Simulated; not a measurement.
## The complex V_N-V_Al in AlN (F-43m) at charge −2

Wanted: the geometry of V_N-V_Al at charge −2 in AlN (F-43m), and the states that it brings. We take a cell of 54 host atoms with 1 N and 1 Al taken out.

Program: an electronic-structure code. Level of theory: plane-wave PAW DFT, r2SCAN and PBEsol; relaxation and single points of a defect supercell at fixed charge in a uniform background. Results are calculated unless marked as measured.

This is a report of a sequence of runs, with most program output left out.

## (1) The structure

The cell holds 52 atoms: 26 Al and 26 N. Cell: a = 9.269 Å, b = 9.269 Å, c = 9.269 Å, α = 60.0°, β = 60.0°, γ = 60.0°. It derives from AlN (space group F-43m). Nearest the centre at fractional (0.375, 0.375, 0.542): Al27 at 2.38 Å, Al31 at 2.38 Å, Al43 at 2.38 Å, N12 at 2.38 Å, N24 at 2.38 Å, N28 at 2.38 Å, N16 at 3.23 Å, N10 at 3.23 Å. The cell carries charge −2.

As a file:

```xyz
52
Lattice="0.0000 6.5542 6.5542 6.5542 0.0000 6.5542 6.5542 6.5542 0.0000" Properties=species:S:1:pos:R:3 pbc="T T T"
Al    0.0000    0.0000    0.0000
N     1.0924    1.0924    1.0924
Al    2.1847    2.1847    0.0000
N     3.2771    3.2771    1.0924
Al    4.3695    4.3695    0.0000
N     5.4618    5.4618    1.0924
Al    2.1847    0.0000    2.1847
N     3.2771    1.0924    3.2771
Al    4.3695    2.1847    2.1847
N     5.4618    3.2771    3.2771
Al    6.5542    4.3695    2.1847
N     7.6466    5.4618    3.2771
Al    4.3695    0.0000    4.3695
N     5.4618    1.0924    5.4618
Al    6.5542    2.1847    4.3695
N     7.6466    3.2771    5.4618
Al    8.7389    4.3695    4.3695
N     9.8313    5.4618    5.4618
Al    0.0000    2.1847    2.1847
N     1.0924    3.2771    3.2771
Al    2.1847    4.3695    2.1847
N     3.2771    5.4618    3.2771
Al    4.3695    6.5542    2.1847
N     5.4618    7.6466    3.2771
Al    2.1847    2.1847    4.3695
N     3.2771    3.2771    5.4618
Al    4.3695    4.3695    4.3695
N     7.6466    7.6466    5.4618
Al    4.3695    2.1847    6.5542
N     5.4618    3.2771    7.6466
Al    6.5542    4.3695    6.5542
N     7.6466    5.4618    7.6466
Al    8.7389    6.5542    6.5542
N     9.8313    7.6466    7.6466
Al    0.0000    4.3695    4.3695
N     1.0924    5.4618    5.4618
Al    2.1847    6.5542    4.3695
N     3.2771    7.6466    5.4618
Al    4.3695    8.7389    4.3695
N     5.4618    9.8313    5.4618
Al    2.1847    4.3695    6.5542
N     3.2771    5.4618    7.6466
Al    4.3695    6.5542    6.5542
N     5.4618    7.6466    7.6466
Al    6.5542    8.7389    6.5542
N     7.6466    9.8313    7.6466
Al    4.3695    4.3695    8.7389
N     5.4618    5.4618    9.8313
Al    6.5542    6.5542    8.7389
N     7.6466    7.6466    9.8313
Al    8.7389    8.7389    8.7389
N     9.8313    9.8313    9.8313
```

Screening for the image-charge correction: ε∞ = 4.64, ε0 = 8.51, computed on the host (DFPT, PBEsol, on the r2SCAN cell), and a cell off the functional's own equilibrium shifts the ionic part.

The cell's shortest repeat is 9.3 Å.

## (2) Relaxation, r2SCAN

Random displacements of about 0.05 Å break the site symmetry at the start, so that the relaxation can reach a distorted minimum if there is one. Forces are taken at one point at (¼, ¼, ¼). The cell holds 2 electrons more than the neutral one, with a uniform background that keeps it neutral on the whole.

The input, qm2.relax/input.yaml:

```yaml
crystal:
  lattice:
    - [0.0, 6.55418986, 6.55418986]
    - [6.55418986, 0.0, 6.55418986]
    - [6.55418986, 6.55418986, 0.0]
  atoms:
    - { symbol: Al, position: [0.0, 0.0, 0.0] }
    - { symbol: "N", position: [0.08333333, 0.08333333, 0.08333333] }
    - { symbol: Al, position: [0.0, 0.0, 0.33333333] }
    - { symbol: "N", position: [0.08333333, 0.08333333, 0.41666667] }
    - { symbol: Al, position: [0.0, 0.0, 0.66666667] }
    - { symbol: "N", position: [0.08333333, 0.08333333, 0.75] }
    - { symbol: Al, position: [0.0, 0.33333333, 0.0] }
    - { symbol: "N", position: [0.08333333, 0.41666667, 0.08333333] }
    - { symbol: Al, position: [0.0, 0.33333333, 0.33333333] }
    - { symbol: "N", position: [0.08333333, 0.41666667, 0.41666667] }
    - { symbol: Al, position: [0.0, 0.33333333, 0.66666667] }
    - { symbol: "N", position: [0.08333333, 0.41666667, 0.75] }
    - { symbol: Al, position: [0.0, 0.66666667, 0.0] }
    - { symbol: "N", position: [0.08333333, 0.75, 0.08333333] }
    - { symbol: Al, position: [0.0, 0.66666667, 0.33333333] }
    - { symbol: "N", position: [0.08333333, 0.75, 0.41666667] }
    - { symbol: Al, position: [0.0, 0.66666667, 0.66666667] }
    - { symbol: "N", position: [0.08333333, 0.75, 0.75] }
    - { symbol: Al, position: [0.33333333, 0.0, 0.0] }
    - { symbol: "N", position: [0.41666667, 0.08333333, 0.08333333] }
    - { symbol: Al, position: [0.33333333, 0.0, 0.33333333] }
    - { symbol: "N", position: [0.41666667, 0.08333333, 0.41666667] }
    - { symbol: Al, position: [0.33333333, 0.0, 0.66666667] }
    - { symbol: "N", position: [0.41666667, 0.08333333, 0.75] }
    - { symbol: Al, position: [0.33333333, 0.33333333, 0.0] }
    - { symbol: "N", position: [0.41666667, 0.41666667, 0.08333333] }
    - { symbol: Al, position: [0.33333333, 0.33333333, 0.33333333] }
    - { symbol: "N", position: [0.41666667, 0.41666667, 0.75] }
    - { symbol: Al, position: [0.33333333, 0.66666667, 0.0] }
    - { symbol: "N", position: [0.41666667, 0.75, 0.08333333] }
    - { symbol: Al, position: [0.33333333, 0.66666667, 0.33333333] }
    - { symbol: "N", position: [0.41666667, 0.75, 0.41666667] }
    - { symbol: Al, position: [0.33333333, 0.66666667, 0.66666667] }
    - { symbol: "N", position: [0.41666667, 0.75, 0.75] }
    - { symbol: Al, position: [0.66666667, 0.0, 0.0] }
    - { symbol: "N", position: [0.75, 0.08333333, 0.08333333] }
    - { symbol: Al, position: [0.66666667, 0.0, 0.33333333] }
    - { symbol: "N", position: [0.75, 0.08333333, 0.41666667] }
    - { symbol: Al, position: [0.66666667, 0.0, 0.66666667] }
    - { symbol: "N", position: [0.75, 0.08333333, 0.75] }
    - { symbol: Al, position: [0.66666667, 0.33333333, 0.0] }
    - { symbol: "N", position: [0.75, 0.41666667, 0.08333333] }
    - { symbol: Al, position: [0.66666667, 0.33333333, 0.33333333] }
    - { symbol: "N", position: [0.75, 0.41666667, 0.41666667] }
    - { symbol: Al, position: [0.66666667, 0.33333333, 0.66666667] }
    - { symbol: "N", position: [0.75, 0.41666667, 0.75] }
    - { symbol: Al, position: [0.66666667, 0.66666667, 0.0] }
    - { symbol: "N", position: [0.75, 0.75, 0.08333333] }
    - { symbol: Al, position: [0.66666667, 0.66666667, 0.33333333] }
    - { symbol: "N", position: [0.75, 0.75, 0.41666667] }
    - { symbol: Al, position: [0.66666667, 0.66666667, 0.66666667] }
    - { symbol: "N", position: [0.75, 0.75, 0.75] }
  host:
    repeats: [3, 3, 3]
    atoms:
      - { symbol: Al, position: [0.0, 0.0, 0.0] }
      - { symbol: "N", position: [0.25, 0.25, 0.25] }
total_charge: -2
basis:
  ecutwfc: 500
  xc_grid: 2
hamiltonian:
  xc: r2scan
  pseudopotentials: { kind: paw, paw: { folder: soft_1 } }
kpoints:
  mp_grid: { grid: [1, 1, 1], shift: [0.25, 0.25, 0.25] }
scf:
  occupations: { method: fixed }
  max_iter: 80
output:
  forces: true
  charged_corrections:
    epsilon: 4.64
    static_epsilon: 8.51
    defect_position: [0.375, 0.375, 0.541667]
relax:
  f_tol: 0.02
  max_steps: 80
  random_displacement: { amplitude: 0.05, seed: 3561 }
checkpoint:
  write: "../qm2.relax.run"
  compress: false
  write_wavefunctions: true
  write_every: 100000
```

On the command line:

```console
> dft run input.yaml --threads 4 --pin off --max-ram 7536MiB --backend cpu --events-out ev --progress --plain --runs-dir out
```

It took 86 s on 4 threads of Arm Neoverse N1, shared host; peak memory 1.1 GiB; 5.4 min of CPU time.

Relaxation path:

| step | energy less that of the first step (eV) | largest force component (eV/Å) |
| --- | --- | --- |
| 1 | 0.0000 | 2.6930 |
| 2 | -1.9195 | 1.2081 |
| 3 | -2.5426 | 0.1891 |
| 4 | -2.5429 | 0.1107 |
| 5 | -2.5507 | 0.0566 |
| 6 | -2.5520 | 0.0065 |
| 7 | -2.5520 | 0.0064 |

The atoms that moved most (Å, from the sites as typed, ahead of the random displacement, the mean shift of all atoms taken out):

| atom | dx | dy | dz | length |
| --- | --- | --- | --- | --- |
| N28 | 0.106 | 0.106 | 0.103 | 0.182 |
| N24 | -0.094 | 0.092 | -0.087 | 0.158 |
| N12 | 0.091 | -0.094 | -0.087 | 0.157 |
| Al7 | -0.036 | -0.023 | 0.036 | 0.056 |
| Al19 | -0.023 | -0.036 | 0.036 | 0.056 |
| Al27 | 0.029 | 0.029 | 0.034 | 0.054 |
| Al33 | -0.025 | 0.029 | -0.036 | 0.053 |
| Al45 | 0.029 | -0.025 | -0.036 | 0.052 |

The largest force component ends at 0.0064 eV/Å, within the tolerance of 0.02 eV/Å. The energy fell by 2.55 eV, counted from the randomly displaced start.

Neighbours of the ideal centre at the end:

| atom | distance (Å) |
| --- | --- |
| Al27 | 2.332 |
| Al31 | 2.346 |
| Al43 | 2.347 |
| N12 | 2.519 |
| N24 | 2.521 |
| N28 | 2.552 |
| Al11 | 3.191 |
| Al23 | 3.192 |
| Al17 | 3.195 |
| Al39 | 3.196 |
| Al33 | 3.200 |
| Al45 | 3.201 |
| N10 | 3.216 |
| N22 | 3.217 |
| N16 | 3.222 |
| N38 | 3.224 |

## (3) Single point on the relaxed structure

Defect states can disperse in a cell of this size, so the energy is taken again at a 2×2×2 shifted mesh, on the relaxed structure. This run also reports how far each state near the gap is spread.

The sampling is now a 2×2×2 shifted mesh.

The input, qm2.point/input.yaml:

```yaml
crystal:
  checkpoint: "../qm2.relax.run"
  host: checkpoint
total_charge: -2
basis:
  ecutwfc: 500
  xc_grid: 2
hamiltonian:
  xc: r2scan
  pseudopotentials: { kind: paw, paw: { folder: soft_1 } }
kpoints:
  mp_grid: { grid: [2, 2, 2], shift: [0.5, 0.5, 0.5] }
scf:
  occupations: { method: fermi_dirac, width: 0.01 }
  max_iter: 80
output:
  forces: true
  eigenvalues: true
  charged_corrections:
    epsilon: 4.64
    static_epsilon: 8.51
    defect_position: [0.375, 0.375, 0.541667]
  eigenstates: { localisation: true }
  populations: true
checkpoint:
  read: "../qm2.relax.run"
  write: "../qm2.point.run"
  compress: false
  write_wavefunctions: false
  write_every: 100000
```

It took 69 s on 4 threads; peak memory 2.4 GiB.

Under r2SCAN at a 2×2×2 shifted mesh the largest force component on this structure is 0.15 eV/Å, so it isn't at rest in these settings.

States next to the filling edge at the first k-point, on the run's own zero (eigenstates.tsv). The participation number counts the atoms that a state is spread over, of 52; bands count from 0.

| spin | band | energy (eV) | occupation | participation | largest share on | share |
| --- | --- | --- | --- | --- | --- | --- |
| both | 99 | 6.118 | 2.00 | 15.3 | N28 | 0.20 |
| both | 100 | 6.214 | 2.00 | 11.1 | N28 | 0.24 |
| both | 101 | 6.417 | 2.00 | 7.3 | N28 | 0.21 |
| both | 102 | 6.957 | 2.00 | 10.7 | Al31 | 0.16 |
| both | 103 | 7.717 | 2.00 | 3.7 | N28 | 0.49 |
| both | 104 | 7.870 | 2.00 | 3.8 | N12 | 0.36 |
| both | 105 | 10.793 | 0.00 | 16.0 | Al31 | 0.13 |
| both | 106 | 11.119 | 0.00 | 16.4 | Al27 | 0.14 |
| both | 107 | 11.360 | 0.00 | 46.6 | Al3 | 0.03 |
| both | 108 | 11.553 | 0.00 | 43.5 | Al27 | 0.05 |
| both | 109 | 11.556 | 0.00 | 39.7 | Al31 | 0.06 |

Under r2SCAN at the first k-point of a 2×2×2 shifted mesh, the highest filled state is spread over 4 of 52 atoms, and the lowest empty one, 2.92 eV above it, is spread over 16 of 52 atoms.

Löwdin populations of the atoms near the centre, and their excess over far atoms of the same element, which can also hold differences between inequivalent host sites (the log counts sites from 0):

| atom | distance from the centre (Å) | electrons | excess |
| --- | --- | --- | --- |
| Al27 | 2.33 | 2.149 | 0.237 |
| Al31 | 2.35 | 2.150 | 0.239 |
| Al43 | 2.35 | 2.150 | 0.239 |
| N12 | 2.52 | 6.100 | 0.035 |
| N24 | 2.52 | 6.100 | 0.035 |
| N28 | 2.55 | 6.105 | 0.039 |
| Al11 | 3.19 | 1.921 | 0.009 |
| Al23 | 3.19 | 1.921 | 0.009 |

## (4) Single point, PBEsol

PBEsol on the same structure is run to see how far the result rests on the functional, though not on the errors that semilocal functionals share.

The input, qm2.pbesol/input.yaml:

```yaml
crystal:
  checkpoint: "../qm2.relax.run"
  host: checkpoint
total_charge: -2
basis:
  ecutwfc: 420
  xc_grid: 2
hamiltonian:
  xc: pbesol
  pseudopotentials: { kind: paw, paw: { folder: soft_1 }, xc_functional: pbe }
kpoints:
  mp_grid: { grid: [2, 2, 2], shift: [0.5, 0.5, 0.5] }
scf:
  occupations: { method: fermi_dirac, width: 0.01 }
  max_iter: 80
output:
  forces: true
  eigenvalues: true
  charged_corrections:
    epsilon: 4.64
    static_epsilon: 8.51
    defect_position: [0.375, 0.375, 0.541667]
checkpoint:
  write: "../qm2.pbesol.run"
  compress: false
  write_wavefunctions: false
  write_every: 100000
```

Run time: 35 s. Hardware: 4 threads; peak memory 1.8 GiB; 2.3 min of CPU time.

Under PBEsol at a 2×2×2 shifted mesh the largest force component on this structure is 0.23 eV/Å, so it isn't at rest in these settings. Filled and empty levels lie 2.04 eV apart.

From the caveats of place-levels on the r2SCAN run of this state at a 2×2×2 shifted mesh, each cut to its opening words:

- charge −2: it parts from the run at its places by a charge that spreads by about 1.4 Å along one vector (1.3 Å or more is wide), by its potential at epsilon 4.64, taken [...]
- charge −2: its alignment with the host at atomic sites is doubtful: the mean over the far sites moves by +0.0551 eV from their farther parts to their nearer, more than [...]
- charge −2: the far atoms show a dipole or second moment of the defect's charge, for which the correction takes or leaves out 1.074 eV: further moments aren't read, and [...]
- charge −2: its displacements don't fall off away from the defect: farther atoms stand 0.016 Å off the host's places

## (5) Summary of results

* charge: −2
* total moment: none, the run has no spin polarisation
* energy gained in the first finished relaxation of this state as set up: 2.55 eV, from the randomly displaced start
* largest displacement from the ideal sites (r2SCAN): 0.18 Å
* atoms nearest to the centre (r2SCAN): Al 2.33, Al 2.35, Al 2.35, N 2.52, N 2.52, N 2.55 Å
* highest filled state at the first k-point: spread over 4 of 52 atoms
* lowest empty state at the first k-point: 2.92 eV above it, spread over 16 of 52 atoms

**Reading.** At charge −2 the cell relaxes by 2.55 eV from its start (a figure that depends in part on that start) in its first finished relaxation; after the last one (r2SCAN) atoms stand up to 0.18 Å from the ideal sites; at the first k-point the highest filled state is spread over 4 of 52 atoms and the lowest empty one lies 2.92 eV above it. place-levels (r2SCAN) holds charge −2 at 0 μB (lowest) and 2 μB (2.42 eV over the lowest), and puts (−1/−2) at 2.45 eV above the valence top, with a gap of 3.92 eV. The energy fell by 2.552 eV from the randomly displaced start; against the sites as typed, N28 ends farthest off, by 0.18 Å, once the mean shift is taken out. Under r2SCAN at a 2×2×2 shifted mesh the largest force component on this structure is 0.15 eV/Å, so it isn't at rest in these settings. Against a neutral run at the same places, place-levels reads the difference in charge as wide (1.36 Å where it is widest against the cell, wide from 1.31 Å); the carrier so read can be that of either run. Keep in mind: r2SCAN makes the gap too small and tends to spread out bound carriers; force components of up to 0.15 eV/Å remain in a run at the final settings.

[Logs are printed without paths, hosts, clocks, repeated set-up lines and the standing remarks that a program may print on its own settings, such as how far it seeks lower states.]

[Hosts, paths, dates, database ids (printed as entryN), source tags and the programs' standing remarks are cut or masked in the printed files.]

[A defect's name tells the site on which it was built; relaxed atoms can leave that site.]

[For some hosts the program warned that the k-mesh of the response run may be too coarse for force constants and the static dielectric constant; such warnings are not shown here.]
